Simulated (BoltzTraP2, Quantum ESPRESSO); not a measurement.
## BN: deformation potentials from strained cells

Aim: how do the band edges of BN move and split under small strains?

Calculated with Quantum ESPRESSO 7.5; DFT LDA, scalar-relativistic, plane waves, PseudoDojo norm-conserving pseudopotentials.

## 1. The structure

The structure is cubic, space group F-43m (No. 216). Conventional cell: a = 3.626 Å, b = 3.626 Å, c = 3.626 Å, α = 90.00°, β = 90.00°, γ = 90.00°. Nearest to B lie 4 N at 1.57 Å. Nearest to N lie 4 B at 1.57 Å. Farther neighbours and most contacts between anions are not listed.

## 2. Ground state

The self-consistent density of the unstrained cell, on which its band runs build.

Input file scf.in:

```
&control
   calculation = 'scf'
   prefix = 'x'
   outdir = './tmp'
   pseudo_dir = './pseudo'
   tprnfor = .true.
   tstress = .true.
/
&system
   ibrav = 0
   nat = 2
   ntyp = 2
   ecutwfc = 84.0
   occupations = 'fixed'
   nbnd = 6
/
&electrons
   conv_thr = 1.0d-12
   mixing_beta = 0.7
   electron_maxstep = 100
/
ATOMIC_SPECIES
 B      10.8100  B.upf
 N      14.0070  N.upf
CELL_PARAMETERS angstrom
     0.000000000    1.813001000    1.813001000
     1.813001000    0.000000000    1.813001000
     1.813001000    1.813001000    0.000000000
ATOMIC_POSITIONS crystal
 B      0.000000000   0.000000000   0.000000000
 N      0.250000000   0.250000000   0.250000000
K_POINTS automatic
 12 12 12 0 0 0
```

Run with:

```
$ OMP_NUM_THREADS=1 mpirun -n 8 pw.x -nk 8 -in scf.in > scf.out
```

Output:

```text
Program PWSCF v.7.5

     This program is part of the open-source Quantum ESPRESSO suite
     for quantum simulation of materials; please cite
         "P. Giannozzi et al., J. Phys.:Condens. Matter 21 395502 (2009);
         "P. Giannozzi et al., J. Phys.:Condens. Matter 29 465901 (2017);
         "P. Giannozzi et al., J. Chem. Phys. 152 154105 (2020);
     in publications or presentations arising from this work. More details at

     Message from routine setup:
[...]
Total force =     0.000000     Total SCF correction =     0.000000

     Computing stress (Cartesian axis) and pressure

          total   stress  (Ry/bohr**3)                   (kbar)     P=     -138.99
[...]
-0.00000000  -0.00094486  -0.00000000           -0.00     -138.99       -0.00
  -0.00000000  -0.00000000  -0.00094486           -0.00       -0.00     -138.99

     Writing all to output data dir ./tmp/x.save/ :
     XML data file, charge density, pseudopotentials, collected wavefunctions

   JOB DONE.
[key lines of the parts left out:]
!    total energy              =     -26.85055955 Ry
convergence has been achieved in  17 iterations
```

Run time: 2.2 s. Hardware: 8 MPI ranks of Arm Neoverse V2, shared host; peak memory 0.08 GiB.

Numbers from this step:

| Quantity | Value |
| --- | --- |
| free energy | -365.3205 eV |
| energy per atom | -182.6602 eV |
| volume per atom | 5.959 Å³ |
| pressure | -13.90 GPa |
| gap on the ground-state mesh | 4.407 eV |

At this level the gap is 4.41 eV on the k-mesh of the self-consistent run, which can miss the band edges.

## 3. Curvature at the band edges

The curvature is taken from levels at small steps around each extremum, in 13 directions and at two step lengths.

Input file bands.in:

```
&control
  verbosity = 'high'
   calculation = 'bands'
   prefix = 'x'
   outdir = './tmp'
   pseudo_dir = './pseudo'
/
&system
  nbnd = 12
   ibrav = 0
   nat = 2
   ntyp = 2
   ecutwfc = 84.0
   occupations = 'fixed'
/
&electrons
  diago_full_acc = .true.
  diago_thr_init = 1.0d-9
   conv_thr = 1.0d-12
   mixing_beta = 0.7
   electron_maxstep = 100
/
ATOMIC_SPECIES
 B      10.8100  B.upf
 N      14.0070  N.upf
CELL_PARAMETERS angstrom
     0.000000000    1.813001000    1.813001000
     1.813001000    0.000000000    1.813001000
     1.813001000    1.813001000    0.000000000
ATOMIC_POSITIONS crystal
 B      0.000000000   0.000000000   0.000000000
 N      0.250000000   0.250000000   0.250000000
K_POINTS crystal
 106
   0.000000000 -0.500000000 -0.500000000 1
   0.000000000 -0.488458077 -0.488458077 1
   0.011541923 -0.500000000 -0.488458077 1
   0.011541923 -0.488458077 -0.500000000 1
   0.008161372 -0.491838628 -0.483677256 1
  -0.008161372 -0.491838628 -0.500000000 1
   0.008161372 -0.483677256 -0.491838628 1
  -0.008161372 -0.500000000 -0.491838628 1
      [... 98 more points cut here ...]
```

Run with:

```
$ OMP_NUM_THREADS=1 mpirun -n 8 pw.x -nk 8 -in bands.in > bands.out
```

Output:

```text
[banner, memory and clock lines left out]
Program PWSCF v.7.5

     Atomic positions and unit cell read from directory:
     ./tmp/x.save/

     Message from routine setup:
     using ibrav=0 with symmetry is DISCOURAGED, use correct ibrav instead

     G-vector sticks info

     bravais-lattice index     =            0
     lattice parameter (alat)  =       4.8452  a.u.
     unit-cell volume          =      80.4305 (a.u.)^3
     number of atoms/cell      =            2
     number of atomic types    =            2
     number of electrons       =         8.00
[...]
31.0728  37.5223  44.2423  44.2423

          k =-0.7071 0.0163-0.0000 (  1034 PWs)   bands (ev):

    -3.5795   1.9435   5.8667   5.8691  15.1906  19.9791  28.2977  28.3093
    31.0728  37.5088  44.1847  44.2217

          k =-0.7071 0.0000 0.0163 (  1034 PWs)   bands (ev):

    -3.5795   1.9435   5.8667   5.8691  15.1906  19.9791  28.2977  28.3093
    31.0728  37.5088  44.1847  44.2217

     [... levels at further points cut ...]
          k = 0.0071-0.0071-0.0071 (  1046 PWs)   bands (ev):

    -9.1917  10.7496  10.7609  10.7609  19.4697  19.4699  19.4699  21.0658
    35.0643  38.5037  38.5037  38.8688

     XML data file, pseudopotentials, collected wavefunctions
```

Run time: 2.2 s. Hardware: 8 MPI ranks; peak memory 0.08 GiB; 17 s of CPU time.

This step gave:

```yaml
gap: 4.407 eV
least_direct_gap_at_the_extrema: 8.702 eV
```

Principal masses from central differences at 0.008 and 0.03 1/Å; none where several bands meet, where no mass tensor could be fitted or where the gap at the point is too small for a parabola; 0.04 and 0.08 1/Å away from Γ, where the plane-wave count jumps with k. Band extrema:

| band | point | k1 | k2 | k3 | valleys in the zone | degeneracy | E - E_VBM (eV) | direct gap there (eV) | m1 (m_e) | m2 (m_e) | m3 (m_e) | DOS mass of one valley (m_e) | conductivity mass (m_e) | non-parabolicity (1/eV) |
| --- | --- | --- | --- | --- | --- | --- | --- | --- | --- | --- | --- | --- | --- | --- |
| conduction | X | 0 | -0.5 | -0.5 | 3 | 1 | 4.407 | 9.293 | 0.301 | 0.301 | 0.911 | 0.436 | 0.388 | - |
| valence | Γ | 0 | 0 | 0 | 1 | 3 | 0 | 8.702 | - | - | - | - | - | - |

The refined gap is 4.407 eV, within a few meV of the value on the ground-state mesh. The valence top is threefold here, which spin–orbit coupling would split.

## 4. Ground state of the strained cell: uniform, +1 %

Uniform scaling of the cell gives the volume potentials and the stiffness against it.

The cell differs from the one that the last finished run ended in (a 2.564 → 2.590 Å, b 2.564 → 2.590 Å, c 2.564 → 2.590 Å).

scf.in: that of step 2 with these lines changed.

```diff
@@ -17,3 +17,3 @@
 &electrons
-   conv_thr = 1.0d-12
+   conv_thr = 1.0d-10
    mixing_beta = 0.7
@@ -25,5 +25,5 @@
 CELL_PARAMETERS angstrom
-     0.000000000    1.813001000    1.813001000
-     1.813001000    0.000000000    1.813001000
-     1.813001000    1.813001000    0.000000000
+     0.000000000    1.831131010    1.831131010
+     1.831131010    0.000000000    1.831131010
+     1.831131010    1.831131010    0.000000000
 ATOMIC_POSITIONS crystal
@@ -32,2 +32,2 @@
 K_POINTS automatic
- 12 12 12 0 0 0
+ 8 8 8 0 0 0
```

Run with:

```
$ OMP_NUM_THREADS=1 mpirun -n 8 pw.x -nk 8 -in scf.in > scf.out
```

Output:

```text
[banner, memory and clock lines left out]
Program PWSCF v.7.5

     Message from routine setup:
     using ibrav=0 with symmetry is DISCOURAGED, use correct ibrav instead

     G-vector sticks info

     bravais-lattice index     =            0
     lattice parameter (alat)  =       4.8937  a.u.
     unit-cell volume          =      82.8676 (a.u.)^3
     number of atoms/cell      =            2
     number of atomic types    =            2
     number of electrons       =         8.00
[...]
atom    2 type  2   force =     0.00000000    0.00000000    0.00000000

     Total force =     0.000000     Total SCF correction =     0.000000

     Computing stress (Cartesian axis) and pressure

          total   stress  (Ry/bohr**3)                   (kbar)     P=     -237.40
[...]
0.00000000  -0.00161381  -0.00000000            0.00     -237.40       -0.00
   0.00000000  -0.00000000  -0.00161381            0.00       -0.00     -237.40

     XML data file, charge density, pseudopotentials, collected wavefunctions
[key lines of the parts left out:]
!    total energy              =     -26.84740748 Ry
convergence has been achieved in  14 iterations
```

Elapsed: 1.4 s, on 8 MPI ranks; peak memory 0.21 GiB.

A gap read on the k-mesh alone can miss the band edges.

## 5. Strained cell: uniform, +1 %

The levels at the band extrema in this cell.

Input file bands.in:

```
&control
  verbosity = 'high'
   calculation = 'bands'
   prefix = 'x'
   outdir = './tmp'
   pseudo_dir = './pseudo'
/
&system
  nbnd = 12
   ibrav = 0
   nat = 2
   ntyp = 2
   ecutwfc = 84.0
   occupations = 'fixed'
/
&electrons
  diago_full_acc = .true.
  diago_thr_init = 1.0d-9
   conv_thr = 1.0d-10
   mixing_beta = 0.7
   electron_maxstep = 100
/
ATOMIC_SPECIES
 B      10.8100  B.upf
 N      14.0070  N.upf
CELL_PARAMETERS angstrom
     0.000000000    1.831131010    1.831131010
     1.831131010    0.000000000    1.831131010
     1.831131010    1.831131010    0.000000000
ATOMIC_POSITIONS crystal
 B      0.000000000   0.000000000   0.000000000
 N      0.250000000   0.250000000   0.250000000
K_POINTS crystal
 4
   0.000000000  0.500000000  0.500000000 1
   0.500000000  0.000000000  0.500000000 1
   0.500000000  0.500000000  0.000000000 1
   0.000000000  0.000000000  0.000000000 1
```

Run with:

```
$ OMP_NUM_THREADS=1 mpirun -n 8 pw.x -nk 8 -in bands.in > bands.out
```

Output:

```text
[banner, memory and clock lines left out]
Program PWSCF v.7.5

     Atomic positions and unit cell read from directory:
     ./tmp/x.save/

     Message from routine setup:
     using ibrav=0 with symmetry is DISCOURAGED, use correct ibrav instead

     Message from routine divide_et_impera:
     suboptimal parallelization: some nodes have no k-points

     G-vector sticks info

     bravais-lattice index     =            0
     lattice parameter (alat)  =       4.8937  a.u.
     unit-cell volume          =      82.8676 (a.u.)^3
     number of atoms/cell      =            2
[...]
-3.8961   1.6629   5.5543   5.5543  14.6622  19.3204  27.4002  27.4002
    30.1233  36.4287  43.2173  43.2173

          k = 0.0000 0.7071 0.0000 (  1090 PWs)   bands (ev):

    -3.8961   1.6629   5.5543   5.5543  14.6622  19.3204  27.4002  27.4002
    30.1233  36.4287  43.2173  43.2173

          k = 0.0000 0.0000 0.7071 (  1090 PWs)   bands (ev):

    -3.8961   1.6629   5.5543   5.5543  14.6622  19.3204  27.4002  27.4002
    30.1233  36.4287  43.2173  43.2173

          k = 0.0000 0.0000 0.0000 (  1067 PWs)   bands (ev):

    -9.3293  10.2971  10.2971  10.2971  18.8554  18.8554  18.8554  20.1141
    34.0473  37.9662  37.9662  38.0286

     XML data file, pseudopotentials, collected wavefunctions
```

It took 0.88 s on 8 MPI ranks; peak memory 0.21 GiB.

From the highest filled level of the list; bands 1 to 4 are filled. Levels at the listed points:

| k1 | k2 | k3 | band 2 (eV) | band 3 (eV) | band 4 (eV) | band 5 (eV) | band 6 (eV) | band 7 (eV) |
| --- | --- | --- | --- | --- | --- | --- | --- | --- |
| 0 | 0.5 | 0.5 | -8.634 | -4.743 | -4.743 | 4.365 | 9.023 | 17.1 |
| 0.5 | 0 | 0.5 | -8.634 | -4.743 | -4.743 | 4.365 | 9.023 | 17.1 |
| 0.5 | 0.5 | 0 | -8.634 | -4.743 | -4.743 | 4.365 | 9.023 | 17.1 |
| 0 | 0 | 0 | 0 | 0 | 0 | 8.558 | 8.558 | 8.558 |

## 6. Ground state of the strained cell: uniform, -1 %

The opposite sign, so that central differences cancel the even orders.

The cell differs from the one that the last finished run ended in (a 2.590 → 2.538 Å, b 2.590 → 2.538 Å, c 2.590 → 2.538 Å).

scf.in: that of step 4 with these lines changed.

```diff
@@ -25,5 +25,5 @@
 CELL_PARAMETERS angstrom
-     0.000000000    1.831131010    1.831131010
-     1.831131010    0.000000000    1.831131010
-     1.831131010    1.831131010    0.000000000
+     0.000000000    1.794870990    1.794870990
+     1.794870990    0.000000000    1.794870990
+     1.794870990    1.794870990    0.000000000
 ATOMIC_POSITIONS crystal
```

Run with:

```
$ OMP_NUM_THREADS=1 mpirun -n 8 pw.x -nk 8 -in scf.in > scf.out
```

Output:

```text
[banner, memory and clock lines left out]
Program PWSCF v.7.5

     Message from routine setup:
     using ibrav=0 with symmetry is DISCOURAGED, use correct ibrav instead

     G-vector sticks info

     bravais-lattice index     =            0
     lattice parameter (alat)  =       4.7968  a.u.
     unit-cell volume          =      78.0416 (a.u.)^3
     number of atoms/cell      =            2
     number of atomic types    =            2
     number of electrons       =         8.00
[...]
atom    2 type  2   force =     0.00000000   -0.00000000    0.00000000

     Total force =     0.000000     Total SCF correction =     0.000000

     Computing stress (Cartesian axis) and pressure

          total   stress  (Ry/bohr**3)                   (kbar)     P=      -27.59
[...]
0.00000000  -0.00018758   0.00000000            0.00      -27.59        0.00
   0.00000000   0.00000000  -0.00018758            0.00        0.00      -27.59

     XML data file, charge density, pseudopotentials, collected wavefunctions
[key lines of the parts left out:]
!    total energy              =     -26.85191056 Ry
convergence has been achieved in  14 iterations
```

The job ended after 1.3 s (8 MPI ranks; peak memory 0.21 GiB; 9.9 s of CPU time).

The run ends at a pressure of -2.76 GPa.

## 7. Strained cell: uniform, -1 %

bands.in: that of step 5 with these lines changed.

```diff
@@ -26,5 +26,5 @@
 CELL_PARAMETERS angstrom
-     0.000000000    1.831131010    1.831131010
-     1.831131010    0.000000000    1.831131010
-     1.831131010    1.831131010    0.000000000
+     0.000000000    1.794870990    1.794870990
+     1.794870990    0.000000000    1.794870990
+     1.794870990    1.794870990    0.000000000
 ATOMIC_POSITIONS crystal
```

Run with:

```
$ OMP_NUM_THREADS=1 mpirun -n 8 pw.x -nk 8 -in bands.in > bands.out
```

Output:

```text
[banner, memory and clock lines left out]
Program PWSCF v.7.5

     Atomic positions and unit cell read from directory:
     ./tmp/x.save/

     Message from routine setup:
     using ibrav=0 with symmetry is DISCOURAGED, use correct ibrav instead

     Message from routine divide_et_impera:
     suboptimal parallelization: some nodes have no k-points

     G-vector sticks info

     bravais-lattice index     =            0
     lattice parameter (alat)  =       4.7968  a.u.
     unit-cell volume          =      78.0416 (a.u.)^3
     number of atoms/cell      =            2
[...]
-3.2552   2.2267   6.2111   6.2111  15.6951  20.6254  29.2540  29.2540
    32.0771  38.6509  45.2703  45.2703

          k = 0.0000 0.7071 0.0000 (   998 PWs)   bands (ev):

    -3.2552   2.2267   6.2111   6.2111  15.6951  20.6254  29.2540  29.2540
    32.0771  38.6509  45.2703  45.2703

          k = 0.0000 0.0000 0.7071 (   998 PWs)   bands (ev):

    -3.2552   2.2267   6.2111   6.2111  15.6951  20.6254  29.2540  29.2540
    32.0771  38.6509  45.2703  45.2703

          k = 0.0000 0.0000 0.0000 (   965 PWs)   bands (ev):

    -9.0532  11.2476  11.2476  11.2476  20.0951  20.0951  20.0951  22.0325
    36.1195  39.6900  39.6900  39.7470

     XML data file, pseudopotentials, collected wavefunctions
```

Wall time 0.84 s (8 MPI ranks); peak memory 0.21 GiB; 5.9 s of CPU time.

From the highest filled level of the list; bands 1 to 4 are filled. Levels at the listed points:

| k1 | k2 | k3 | band 2 (eV) | band 3 (eV) | band 4 (eV) | band 5 (eV) | band 6 (eV) | band 7 (eV) |
| --- | --- | --- | --- | --- | --- | --- | --- | --- |
| 0 | 0.5 | 0.5 | -9.021 | -5.037 | -5.037 | 4.448 | 9.378 | 18.01 |
| 0.5 | 0 | 0.5 | -9.021 | -5.037 | -5.037 | 4.448 | 9.378 | 18.01 |
| 0.5 | 0.5 | 0 | -9.021 | -5.037 | -5.037 | 4.448 | 9.378 | 18.01 |
| 0 | 0 | 0 | 0 | 0 | 0 | 8.848 | 8.848 | 8.848 |

## 8. Ground state of the strained cell: along z, +1 %

A stretch along z lowers the symmetry: it can split degenerate edges and shift valleys on the z axis against those on x and y.

The cell differs from the one that the last finished run ended in (a 2.538 → 2.577 Å, b 2.538 → 2.577 Å, c 2.538 → 2.564 Å, γ 60.0 → 59.7°).

scf.in: that of step 6 with these lines changed.

```diff
@@ -25,5 +25,5 @@
 CELL_PARAMETERS angstrom
-     0.000000000    1.794870990    1.794870990
-     1.794870990    0.000000000    1.794870990
-     1.794870990    1.794870990    0.000000000
+     0.000000000    1.813001000    1.831131010
+     1.813001000    0.000000000    1.831131010
+     1.813001000    1.813001000    0.000000000
 ATOMIC_POSITIONS crystal
```

Run with:

```
$ OMP_NUM_THREADS=1 mpirun -n 8 pw.x -nk 8 -in scf.in > scf.out
```

Output:

```text
[banner, memory and clock lines left out]
Program PWSCF v.7.5

     Message from routine setup:
     using ibrav=0 with symmetry is DISCOURAGED, use correct ibrav instead

     G-vector sticks info

     bravais-lattice index     =            0
     lattice parameter (alat)  =       4.8695  a.u.
     unit-cell volume          =      81.2348 (a.u.)^3
     number of atoms/cell      =            2
     number of atomic types    =            2
     number of electrons       =         8.00
[...]
atom    2 type  2   force =     0.00000000    0.00000000    0.00000000

     Total force =     0.000000     Total SCF correction =     0.000000

     Computing stress (Cartesian axis) and pressure

          total   stress  (Ry/bohr**3)                   (kbar)     P=     -173.05
[...]
0.00000000  -0.00103808  -0.00000000            0.00     -152.71       -0.00
  -0.00000000  -0.00000000  -0.00145301           -0.00       -0.00     -213.75

     XML data file, charge density, pseudopotentials, collected wavefunctions
[key lines of the parts left out:]
!    total energy              =     -26.84957733 Ry
convergence has been achieved in  13 iterations
```

The job ended after 1.9 s (8 MPI ranks; peak memory 0.21 GiB; 14 s of CPU time).

The run ends at a pressure of -17.31 GPa.

## 9. Strained cell: along z, +1 %

bands.in: that of step 7 with these lines changed.

```diff
@@ -26,5 +26,5 @@
 CELL_PARAMETERS angstrom
-     0.000000000    1.794870990    1.794870990
-     1.794870990    0.000000000    1.794870990
-     1.794870990    1.794870990    0.000000000
+     0.000000000    1.813001000    1.831131010
+     1.813001000    0.000000000    1.831131010
+     1.813001000    1.813001000    0.000000000
 ATOMIC_POSITIONS crystal
```

Run with:

```
$ OMP_NUM_THREADS=1 mpirun -n 8 pw.x -nk 8 -in bands.in > bands.out
```

Output:

```text
[banner, memory and clock lines left out]
Program PWSCF v.7.5

     Atomic positions and unit cell read from directory:
     ./tmp/x.save/

     Message from routine setup:
     using ibrav=0 with symmetry is DISCOURAGED, use correct ibrav instead

     Message from routine divide_et_impera:
     suboptimal parallelization: some nodes have no k-points

     G-vector sticks info

     bravais-lattice index     =            0
     lattice parameter (alat)  =       4.8695  a.u.
     unit-cell volume          =      81.2348 (a.u.)^3
     number of atoms/cell      =            2
[...]
-3.6484   1.8951   5.7244   5.7263  14.9436  19.6717  27.9356  28.0853
    30.8238  37.1646  43.7063  43.9709

          k = 0.0000 0.7107 0.0000 (  1046 PWs)   bands (ev):

    -3.6484   1.8951   5.7244   5.7263  14.9436  19.6717  27.9356  28.0853
    30.8238  37.1646  43.7063  43.9709

          k = 0.0000 0.0000 0.7036 (  1050 PWs)   bands (ev):

    -3.7620   1.7519   5.8576   5.8576  15.1148  19.9033  27.9880  27.9880
    30.6245  37.1143  43.9955  43.9955

          k = 0.0000 0.0000 0.0000 (  1055 PWs)   bands (ev):

    -9.2393  10.5409  10.6404  10.6404  19.2384  19.2384  19.3090  20.7405
    34.7259  38.2555  38.2563  38.7619

     XML data file, pseudopotentials, collected wavefunctions
```

Wall time 0.86 s (8 MPI ranks); peak memory 0.21 GiB.

From the highest filled level of the list; bands 1 to 4 are filled. Levels at the listed points:

| k1 | k2 | k3 | band 2 (eV) | band 3 (eV) | band 4 (eV) | band 5 (eV) | band 6 (eV) | band 7 (eV) |
| --- | --- | --- | --- | --- | --- | --- | --- | --- |
| 0 | 0.5 | 0.5 | -8.745 | -4.916 | -4.914 | 4.303 | 9.031 | 17.3 |
| 0.5 | 0 | 0.5 | -8.745 | -4.916 | -4.914 | 4.303 | 9.031 | 17.3 |
| 0.5 | 0.5 | 0 | -8.888 | -4.783 | -4.783 | 4.474 | 9.263 | 17.35 |
| 0 | 0 | 0 | -0.0995 | 0 | 0 | 8.598 | 8.598 | 8.669 |

[end of part 1 of 2]

[Launcher and loader lines and one remark on files are left out of these logs.]

[Logs are printed without paths, hosts, clocks, repeated set-up lines and the standing remarks that a program may print on its own settings, such as how far it seeks lower states.]

[Hosts, paths, dates, database ids (printed as entryN), source tags and the programs' standing remarks are cut or masked in the printed files.]
